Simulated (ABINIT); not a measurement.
Two runs on BeTe (F-43m).

```cif
data_structure
_symmetry_space_group_name_H-M 'P 1'
_symmetry_Int_Tables_number 1
_cell_length_a 4.0043
_cell_length_b 4.0043
_cell_length_c 4.0043
_cell_angle_alpha 60.000
_cell_angle_beta 60.000
_cell_angle_gamma 60.000
_cell_volume 45.40
loop_
_atom_site_label
_atom_site_type_symbol
_atom_site_fract_x
_atom_site_fract_y
_atom_site_fract_z
_atom_site_occupancy
Be1 Be 0.00000 0.00000 0.00000 1
Te2 Te 0.75000 0.75000 0.75000 1
```

The cell and positions are those that the Materials Project relaxed with its own functionals (PBE, PBE+U or r2SCAN), kept fixed. Spin-orbit coupling is left out unless a run names it.

The first (ABINIT, G0W0 on PBE, norm-conserving files, 4×4×4 mesh, 132 bands, screening to 163.3 eV, Godby-Needs plasmon pole) moved the gap on the mesh from 2.03 eV to 2.81 eV.

Question: What gap does the second give (ABINIT, evGW on PBE, norm-conserving files, 4×4×4 mesh, 132 bands, screening to 163.3 eV, Godby-Needs plasmon pole, carried to self-consistency)?

3.09 eV, that is +0.29 eV from the first. Updating W too weakens the screening and widens the gap further.

The 4×4×4 mesh is coarse for this cell, which bears on the long-range parts of exchange and screening.

In the updated screening the q = 0 part is built from Kohn-Sham bands under a rigid shift, the other q from the quasiparticle levels.

Measured cost of this study's runs, whether or not they are used above (ABINIT, PBE, BeTe, 2 atoms, cutoff 49 Ha), all on 8 MPI ranks of Arm Neoverse N1, shared host:

| run | k-mesh | bands | screening cutoff | frequencies | runs | wall time |
| --- | --- | --- | --- | --- | --- | --- |
| SCF | 6×6×6 | – | – | – | 1 | 18 s |
| states at fixed density | 4×4×4 | 140 | – | – | 1 | 3.7 min |
| screening | 4×4×4 | 132 | 6 Ha | plasmon pole | 1 | 83 s |
| G0W0 self-energy | 4×4×4 | 132 | 6 Ha | plasmon pole | 1 | 12 s |
| screening, one cycle | 4×4×4 | 132 | 6 Ha | plasmon pole | 4 | 15 to 85 s each |
| evGW self-energy, one cycle | 4×4×4 | 132 | 6 Ha | plasmon pole | 2 | 96 s to 1.8 min each |

Each time is that of one step. Some steps read the files of earlier runs, which need not all be listed here.

[Paths, hosts, dates, memory and timing lines, banners, echoed tables and standing remarks are left out of the program output.]

[Logs are printed without paths, hosts, clocks, repeated set-up lines and the standing remarks that a program may print on its own settings, such as how far it seeks lower states.]

[Runs of the session that timed out or met a known fault of the program may be left out.]

[Hosts, paths, dates, database ids (printed as entryN), source tags and the programs' standing remarks are cut or masked in the printed files.]

[G0W0 gaps are taken among the corrected bands and points alone; a level outside them can change the order at an edge.]

[Where the unnamed code stands beside ABINIT at settings called matched, ABINIT's density can come from a denser mesh and the files from another edition; pairs whose starting gaps differed by over 0.03 eV were left out, so agreement reads better than it is.]
